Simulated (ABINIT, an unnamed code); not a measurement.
# Excitons of CaH2O2 (C2): kernels and approximations, part 2 of 3

Aim: the absorption spectrum of CaH2O2 (C2) with electron-hole interaction, and what each part of the kernel does.

ABINIT 10.8.3 and the unnamed code; LDA and many-body steps on it, plane waves. Known limits of the many-body steps: not at the basis limit; coarse k mesh; bindings not settled in the k mesh.

So far. Step 4 (Self-energy, 4×4×2 mesh, 39 bands, screening to 98 eV): The gap on the mesh goes from 3.93 eV to 6.59 eV, a correction of +2.66 eV. Step 5 (Excitons): The lowest state lies at 5.320 eV, 1.326 eV under the direct gap.

## (6) Triplet (no exchange term)

Level of this step: Bethe-Salpeter equation on LDA with a scissors shift, plane waves, norm-conserving pseudopotentials (ABINIT).

The input, run.abi:

```
acell 3*1.0 Angstrom
rprim 
  3.158491000000 -1.795717000000 0.000000000000
  3.158491000000 1.795717000000 -0.000000000000
  -0.632559000000 -0.000000000000 4.971124000000
ntypat 3
znucl 20 1 8
natom 5
typat 1 2 2 3 3
xred 
  0.945035000000 0.054965000000 0.000000000000
  0.146910000000 0.430865000000 0.583473000000
  0.569135000000 0.853090000000 0.416527000000
  0.254064000000 0.361237000000 0.769702000000
  0.638763000000 0.745936000000 0.230298000000
pp_dirpath "pseudos"
pseudos "Ca.upf, H.upf, O.upf"
ecut 36
ngkpt 4 4 2
nshiftk 1
shiftk 0 0 0
kptopt 1
chksymbreak 0
istwfk *1
occopt 1
irdwfk 1
optdriver 99
bs_calctype 1
mbpt_sciss 2.659 eV
bs_loband 9
nband 14
bs_exchange_term 0
bs_coulomb_term 11
bs_coupling 0
bs_algorithm 1
bs_freq_mesh 0 11 0.1 eV
zcut 0.15 eV
ecuteps 3.6
ecutwfn 18
inclvkb 2
irdscr 1
indata_prefix "in"
outdata_prefix "out"
tmpdata_prefix "tmp"
```

On the command line:

```bash
OMP_NUM_THREADS=1 mpirun -n 4 abinit run.abi > log
```

Numbers of over 12 decimals in the logs are rounded to 6 here.

Log:

```text
.Version 10.8.3 of ABINIT. v10.8.2 released Aug 2026.

 Symmetries : space group C2 (#  5); Bravais mC (1-face-center monocl.)
[... echo of the input left out ...]
== DATASET  1 ==================================================================
-   mpi_nproc: 4, omp_nthreads: 1 (-1 if OMP is not activated)

--- !DatasetInfo
iteration_state: {dtset: 1, }
dimensions: {natom: 5, nkpt: 14, mband: 14, nsppol: 1, nspinor: 1, nspden: 1, mpw: 1412, }
cutoff_energies: {ecut:  18.0, pawecutdg:  -1.0, }
electrons: {nelect:   2.40000000E+01, charge:   0.00000000E+00, occopt:   1.00000000E+00, tsmear:   1.00000000E-02, }

 Exciton: Calculation of dielectric properties by solving the Bethe-Salpeter equation
 in frequency domain and reciprocal space on a transitions basis set.
 Based on a program developed by L. Reining, V. Olevano, F. Sottile,
 S. Albrecht, and G. Onida. Incorporated in ABINIT by M. Giantomassi.

.Using double precision arithmetic ; gwpc =  8

[... cell and pseudopotentials left out ...]
--------------------------------------------------------------------------------

 ==== K-mesh for the wavefunctions ====
 Number of points in the irreducible wedge :    14
[... list of points left out ...]
 Together with  2 symmetry operations and time-reversal symmetry
 yields    32 points in the full Brillouin Zone.

 ==== Q-mesh for the screening function ====
 Number of points in the irreducible wedge :    14
[... list of points left out ...]
 Together with  2 symmetry operations and time-reversal symmetry
 yields    32 points in the full Brillouin Zone.

 vcoul_init : cutoff-mode = AUXILIARY_FUNCTION
 q-points for optical limit:   1
     1)      0.000010    0.000020    0.000030
 setmesh: FFT mesh size selected  =    20x   20x   25
[...]
Number of electrons calculated from density =   23.9800; Expected =   24.0000
 average of density, n =  0.063016
 r_s =    1.5589
 omega_plasma =   24.2148 [eV]

. Writing resonant excitonic Hamiltonian on file out_BSR; file size=   0.00 [Gb].
 Direct diagonalization of the resonant excitonic Hamiltonian, Matrix size= 256
. Using LAPACK sequential version.
 Excitonic eigenvalues in eV up to n=   32
   5.30060   5.32472   6.04567   6.06866   6.68583   6.72661   6.73551   6.88927
   6.95429   7.02584   7.06699   7.14586   7.21113   7.30482   7.34215   7.41048
   7.44486   7.47199   7.50412   7.54102   7.55483   7.60871   7.61502   7.63839
   7.64773   7.67883   7.69120   7.70454   7.72075   7.73485   7.74526   7.76398

 First excitonic eigenvalue=    5.30 [eV]
 Last  excitonic eigenvalue=   10.51 [eV]

 GW  direct gap       6.65  0.00 [eV]
 EXC direct gap       5.30  0.00 [eV]
 EXC binding energy   1.35  0.00 [eV]

 Excitonic eigenvalues up to the GW energy gap [eV]
  1 (  5.30  0.00)
  2 (  5.32  0.00)
  3 (  6.05  0.00)
  4 (  6.07  0.00)

 Macroscopic dielectric function:
 omega [eV] <KS_RPA_nlf>  <GW_RPA_nlf>  <BSE>
   0.0000   1.5899   0.0000   1.4147   0.0000   1.5376   0.0000
   0.1000   1.5901   0.0005   1.4148   0.0002   1.5377   0.0004
   0.2000   1.5906   0.0010   1.4150   0.0003   1.5380   0.0007
[...]
0.8000   1.6006   0.0041   1.4181   0.0013   1.5453   0.0030
   0.9000   1.6035   0.0047   1.4190   0.0014   1.5474   0.0034

 Writing KS-RPA macroscopic dielectric function without local fields to file: out_RPA_NLF_MDF
 Writing GW-RPA macroscopic dielectric function without local fields to file: out_GW_NLF_MDF
 Writing EXC Macroscopic dielectric function to file: out_EXC_MDF

== END DATASET(S) ==============================================================
================================================================================

 -outvars: echo values of variables after computation  --------
           etotal      0.0000000000E+00
            nband          14
             nkpt          14
          spgroup           5
 [... the other variables as echoed above ...]

 Calculation completed.
```

The lowest triplet lies at 5.301 eV; without spin-orbit coupling triplets are dark, so no spectrum is read.

## (7) Beyond Tamm-Dancoff

run.abi: that of step 6 with these lines changed.

```diff
@@ -31,5 +31,5 @@
 nband 14
-bs_exchange_term 0
+bs_exchange_term 1
 bs_coulomb_term 11
-bs_coupling 0
+bs_coupling 1
 bs_algorithm 1
```

Log:

```text
.Version 10.8.3 of ABINIT. v10.8.2 released Aug 2026.

 Symmetries : space group C2 (#  5); Bravais mC (1-face-center monocl.)
[... echo of the input left out ...]
== DATASET  1 ==================================================================
-   mpi_nproc: 4, omp_nthreads: 1 (-1 if OMP is not activated)

--- !DatasetInfo
iteration_state: {dtset: 1, }
dimensions: {natom: 5, nkpt: 14, mband: 14, nsppol: 1, nspinor: 1, nspden: 1, mpw: 1412, }
cutoff_energies: {ecut:  18.0, pawecutdg:  -1.0, }
electrons: {nelect:   2.40000000E+01, charge:   0.00000000E+00, occopt:   1.00000000E+00, tsmear:   1.00000000E-02, }

 Exciton: Calculation of dielectric properties by solving the Bethe-Salpeter equation
 in frequency domain and reciprocal space on a transitions basis set.
 Based on a program developed by L. Reining, V. Olevano, F. Sottile,
 S. Albrecht, and G. Onida. Incorporated in ABINIT by M. Giantomassi.

.Using double precision arithmetic ; gwpc =  8

[... cell and pseudopotentials left out ...]
--------------------------------------------------------------------------------

 ==== K-mesh for the wavefunctions ====
 Number of points in the irreducible wedge :    14
[... list of points left out ...]
 Together with  2 symmetry operations and time-reversal symmetry
 yields    32 points in the full Brillouin Zone.

 ==== Q-mesh for the screening function ====
 Number of points in the irreducible wedge :    14
[... list of points left out ...]
 Together with  2 symmetry operations and time-reversal symmetry
 yields    32 points in the full Brillouin Zone.

 vcoul_init : cutoff-mode = AUXILIARY_FUNCTION
 q-points for optical limit:   1
     1)      0.000010    0.000020    0.000030
 setmesh: FFT mesh size selected  =    20x   20x   25
[...]
q = (  0.000000  0.937155  0.000000) [r.l.u.]
 q = (  0.000000  0.000000  1.495112) [r.l.u.]
 q = (  0.949945  0.949945 -0.190248) [r.l.u.]
 q = ( -0.540079  0.540079  0.000000) [r.l.u.]
 q = (  0.000000  0.000000  1.495112) [r.l.u.]
 Number of electrons calculated from density =   23.9800; Expected =   24.0000
 average of density, n =  0.063016
 r_s =    1.5589
 omega_plasma =   24.2148 [eV]

. Writing resonant excitonic Hamiltonian on file out_BSR; file size=   0.00 [Gb].
. Writing coupling excitonic Hamiltonian on file out_BSC; file size=   0.00 [Gb].
. Direct diagonalization of the full excitonic Hamiltonian, Matrix size= 512
. Using LAPACK sequential version to solve FHv = ev with H positive definite.
 First excitonic eigenvalue:    5.34 [eV].
 Last  excitonic eigenvalue:   10.58 [eV].

 GW  direct gap       6.65  0.00 [eV]
 EXC direct gap       5.34  0.00 [eV]
 EXC binding energy   1.31  0.00 [eV]

 Excitonic eigenvalues up to the GW energy gap [eV]
257 (  5.34  0.00)
258 (  5.35  0.00)
259 (  6.11  0.00)
260 (  6.14  0.00)

 Macroscopic dielectric function:
 omega [eV] <KS_RPA_nlf>  <GW_RPA_nlf>  <BSE>
   0.0000   1.5899   0.0000   1.4147   0.0000   1.5236  -0.0000
   0.1000   1.5901   0.0005   1.4148   0.0002   1.5237   0.0003
   0.2000   1.5906   0.0010   1.4150   0.0003   1.5240   0.0007
[...]
0.8000   1.6006   0.0041   1.4181   0.0013   1.5308   0.0028
   0.9000   1.6035   0.0047   1.4190   0.0014   1.5328   0.0031

 Writing KS-RPA macroscopic dielectric function without local fields to file: out_RPA_NLF_MDF
 Writing GW-RPA macroscopic dielectric function without local fields to file: out_GW_NLF_MDF
 Writing EXC Macroscopic dielectric function to file: out_EXC_MDF

== END DATASET(S) ==============================================================
================================================================================

 -outvars: echo values of variables after computation  --------
           etotal      0.0000000000E+00
            nband          14
             nkpt          14
          spgroup           5
 [... the other variables as echoed above ...]

 Calculation completed.
```

Numbers from this step:

* direct gap of the transition levels: 6.646 eV
* transitions in the window: 256
* lowest state: 5.34 eV
* binding of the lowest state below the direct gap: 1.306 eV
* Coulomb term of one mesh cell: 1.295 eV

The binding is 1.0 times the screened Coulomb term of one mesh cell (1.30 eV), so it is not shown settled.

The lowest state lies at 5.340 eV, 1.306 eV under the direct gap.

Mean over the three Cartesian directions of q; broadening 0.15 eV; transition window only. Limits: finite bands, cutoff and mesh; coarse k mesh; exciton not shown settled in the k mesh. ε₂ against photon energy; read off at these points:

```
photon energy (eV)      BSE  no electron-hole interaction  Kohn-Sham, no shift
              0.00        0                             0                    0
              0.30    0.001                        4.3e-4              0.00147
              0.60  0.00203                        9.3e-4              0.00297
              0.90   0.0031                       0.00143              0.00463
              1.20  0.00427                        0.0019              0.00643
              1.50  0.00557                       0.00243               0.0086
              1.80  0.00707                       0.00303               0.0113
              2.10   0.0088                       0.00367               0.0147
              2.40   0.0109                       0.00437               0.0195
              2.70   0.0135                       0.00517               0.0268
              2.90   0.0157                       0.00573               0.0344
              3.20   0.0198                       0.00673               0.0551
              3.50   0.0257                       0.00793                0.113
              3.80   0.0345                       0.00937                0.422
              4.10   0.0489                        0.0111                0.772
              4.40   0.0764                        0.0134                0.195
              4.70    0.143                        0.0164                0.179
              5.00    0.395                        0.0207                0.234
              5.30     2.12                        0.0272                0.461
              5.60    0.666                        0.0383                 1.77
              5.90    0.330                        0.0614                0.688
              6.20    0.503                         0.130                 1.18
              6.50    0.762                         0.545                 2.02
              6.80     2.61                         0.606                 2.16
              7.10    0.711                         0.181                 1.63
              7.40    0.794                         0.196                 1.47
              7.70     1.45                         0.237                 1.77
              7.90     1.79                         0.367                 1.76
              8.00     1.75                         0.559                 1.60
              8.20     1.72                          1.61                 1.31
              8.50     1.15                         0.748                0.954
              8.80     1.05                          1.08                0.314
              9.10     1.07                          1.75                0.132
              9.40    0.817                          2.25               0.0769
              9.70    0.713                          1.63               0.0526
             10.00    0.535                          1.58               0.0388
             10.30    0.222                          1.68               0.0301
             10.60    0.127                          1.69               0.0241
             10.90   0.0587                          1.29               0.0198
```

## (8) Dielectric constant by perturbation theory

This step: unnamed code; DFT, LDA, linear response to an electric field, plane waves, PAW.

The response to a uniform field gives ε∞, a yardstick for the screening that GW builds on its mesh.

The input, input.yaml:

```yaml
crystal:
  lattice:
    - [3.158491, -1.795717, 0.0]
    - [3.158491, 1.795717, 0.0]
    - [-0.632559, 0.0, 4.971124]
  atoms:
    - { symbol: Ca, position: [0.945035, 0.054965, 0.0] }
    - { symbol: H, position: [0.14691, 0.430865, 0.583473] }
    - { symbol: H, position: [0.569135, 0.85309, 0.416527] }
    - { symbol: O, position: [0.254064, 0.361237, 0.769702] }
    - { symbol: O, position: [0.638763, 0.745936, 0.230298] }
kpoints:
  mp_grid: { grid: [8, 8, 4] }
hamiltonian:
  xc: lda
scf:
  occupations: { method: fixed }
dielectric: {}
```

On the command line:

```bash
dft run input.yaml --threads 4 --pin off --max-ram 7372MiB --backend cpu --events-out ev --progress --plain --runs-dir out
```

Log:

```text
Engine: dft, x86_64-unknown-linux-gnu
Pseudopotentials: kind: paw
Pseudopotential: Ca, paw, valence charge 10, recommended cutoff 420 eV (normal), Ca.paw
Pseudopotential: H, paw, valence charge 1, recommended cutoff 420 eV (normal), H.paw
Pseudopotential: O, paw, valence charge 6, recommended cutoff 420 eV (normal), O.paw
Functional definition: SPW92
  exchange = slater_x
  correlation = pw_c
[...]
0.30887   -0.01867    0.03489
        -0.01660    0.44420   -0.07059
[...]
site 2:
[...]
site 3:
[...]
-0.04360   -0.07889   -1.42693
    site 4:
        -1.51734    0.01254   -0.05069
         0.01841   -1.64555    0.01682
        -0.04360    0.07889   -1.42693
  Z* charge neutrality: 1.011e-5 e pre-enforcement
  k-mesh period / interband length: 20.0 Å / 0.99 Å = 20.34 at k = (0.0000, 0.0000, 0.0000), direct gap 3.982 eV — 14 or more, which is no proof of convergence
[key lines of the parts left out:]
SCF converged after 10 iterations
Free energy (F): -2918.917845 eV
Fermi energy:    2.229721 eV
```

Elapsed: 11 s, on 4 threads; peak memory 0.77 GiB; 40 s of CPU time.

The field response gives a mean ε∞ of 2.72, which the model screening below takes as its input.

## (9) Model screening

This step: ABINIT 10.8.3; Bethe-Salpeter equation on LDA with a scissors shift, plane waves, norm-conserving pseudopotentials.

run.abi: that of step 7 with these lines changed.

```diff
@@ -29,9 +29,9 @@
 mbpt_sciss 2.659 eV
-bs_loband 9
-nband 14
+bs_loband 7
+nband 17
 bs_exchange_term 1
-bs_coulomb_term 11
-bs_coupling 1
-bs_algorithm 1
-bs_freq_mesh 0 11 0.1 eV
+bs_coulomb_term 21
+bs_coupling 0
+bs_algorithm 2
+bs_freq_mesh 0 13 0.1 eV
 zcut 0.15 eV
@@ -40,3 +40,6 @@
 inclvkb 2
-irdscr 1
+mdf_epsinf 2.72
+irdden 1
+bs_haydock_niter 300
+bs_haydock_tol -0.02 0
 indata_prefix "in"
```

On the command line:

```bash
OMP_NUM_THREADS=1 mpirun -n 4 abinit run.abi > log
```

Log:

```text
.Version 10.8.3 of ABINIT. v10.8.2 released Aug 2026.

 Symmetries : space group C2 (#  5); Bravais mC (1-face-center monocl.)
[... echo of the input left out ...]
== DATASET  1 ==================================================================
-   mpi_nproc: 4, omp_nthreads: 1 (-1 if OMP is not activated)

--- !DatasetInfo
iteration_state: {dtset: 1, }
dimensions: {natom: 5, nkpt: 14, mband: 17, nsppol: 1, nspinor: 1, nspden: 1, mpw: 1412, }
cutoff_energies: {ecut:  18.0, pawecutdg:  -1.0, }
[...]
0.1000   2.0838   0.0007   1.8020   0.0002   2.0071   0.0005
   0.2000   2.0844   0.0013   1.8022   0.0005   2.0076   0.0010
[...]
0.8000   2.0977   0.0054   1.8069   0.0019   2.0177   0.0041
   0.9000   2.1016   0.0062   1.8083   0.0021   2.0206   0.0047

== END DATASET(S) ==============================================================
================================================================================

 -outvars: echo values of variables after computation  --------
           etotal      0.0000000000E+00
            nband          17
             nkpt          14
          spgroup           5
 [... the other variables as echoed above ...]

 Calculation completed.
```

Numbers from this step:

- direct gap of the transition levels: 6.646 eV
- transitions in the window: 960
- Coulomb term of one mesh cell: 1.237 eV

The ε₂ has structure finer than the step of the table below, so its rows give means over 0.5 eV, whole bins alone (the curve runs from 0 to 13 eV). Peaks (eV: height): BSE 5.40: 2.68, 6.80: 3.28, 8.30: 2.89, 8.70: 2.79, 9.90: 1.94; no electron-hole interaction 6.70: 1.03, 8.30: 1.68, 9.30: 2.44, 10.50: 2.81, 11.80: 2.30; Kohn-Sham, no shift 4.00: 1.11, 5.60: 1.79, 6.60: 2.42, 7.80: 2.83, 9.10: 2.31, 10.30: 2.11.

Mean over the three Cartesian directions of q; broadening 0.15 eV; transition window only. Limits: finite bands, cutoff and mesh; coarse k mesh; exciton not shown settled in the k mesh. ε₂ against photon energy; means over each step:

```
photon energy (eV)      BSE  no electron-hole interaction  Kohn-Sham, no shift
               0.5  0.00250                       0.00115              0.00330
               1.0  0.00516                       0.00235              0.00692
               1.5  0.00821                       0.00364               0.0113
               2.0   0.0119                       0.00506               0.0173
               2.5   0.0167                       0.00674               0.0268
               3.0   0.0237                       0.00873               0.0478
               3.5   0.0348                        0.0112                0.150
               4.0   0.0561                        0.0145                0.694
               4.5    0.115                        0.0191                0.217
               5.0    0.557                        0.0267                0.278
               5.5     1.56                        0.0418                 1.12
               6.0    0.525                        0.0940                0.946
               6.5     1.33                         0.592                 1.96
               7.0     1.67                         0.340                 2.07
               7.5     1.22                         0.235                 2.32
               8.0     2.51                         0.778                 2.60
               8.5     2.63                          1.04                 2.16
               9.0     1.89                          1.57                 1.98
               9.5     1.70                          2.17                 1.70
              10.0     1.85                          2.16                 1.70
              10.5     1.60                          2.64                 1.65
              11.0     1.39                          2.38                 1.22
              11.5     1.59                          1.85                 1.25
              12.0     1.21                          1.90                0.807
              12.5    0.939                          1.59                0.483
```

[end of part 2 of 3]

[Paths, hosts, dates, memory and timing lines, banners, echoed tables and standing remarks are left out of the program output.]

[Logs are printed without paths, hosts, clocks, repeated set-up lines and the standing remarks that a program may print on its own settings, such as how far it seeks lower states.]

[Runs of the session that timed out or met a known fault of the program may be left out.]

[Hosts, paths, dates, database ids (printed as entryN), source tags and the programs' standing remarks are cut or masked in the printed files.]

[G0W0 gaps are taken among the corrected bands and points alone; a level outside them can change the order at an edge.]

[Where the unnamed code stands beside ABINIT at settings called matched, ABINIT's density can come from a denser mesh and the files from another edition; pairs whose starting gaps differed by over 0.03 eV were left out, so agreement reads better than it is.]
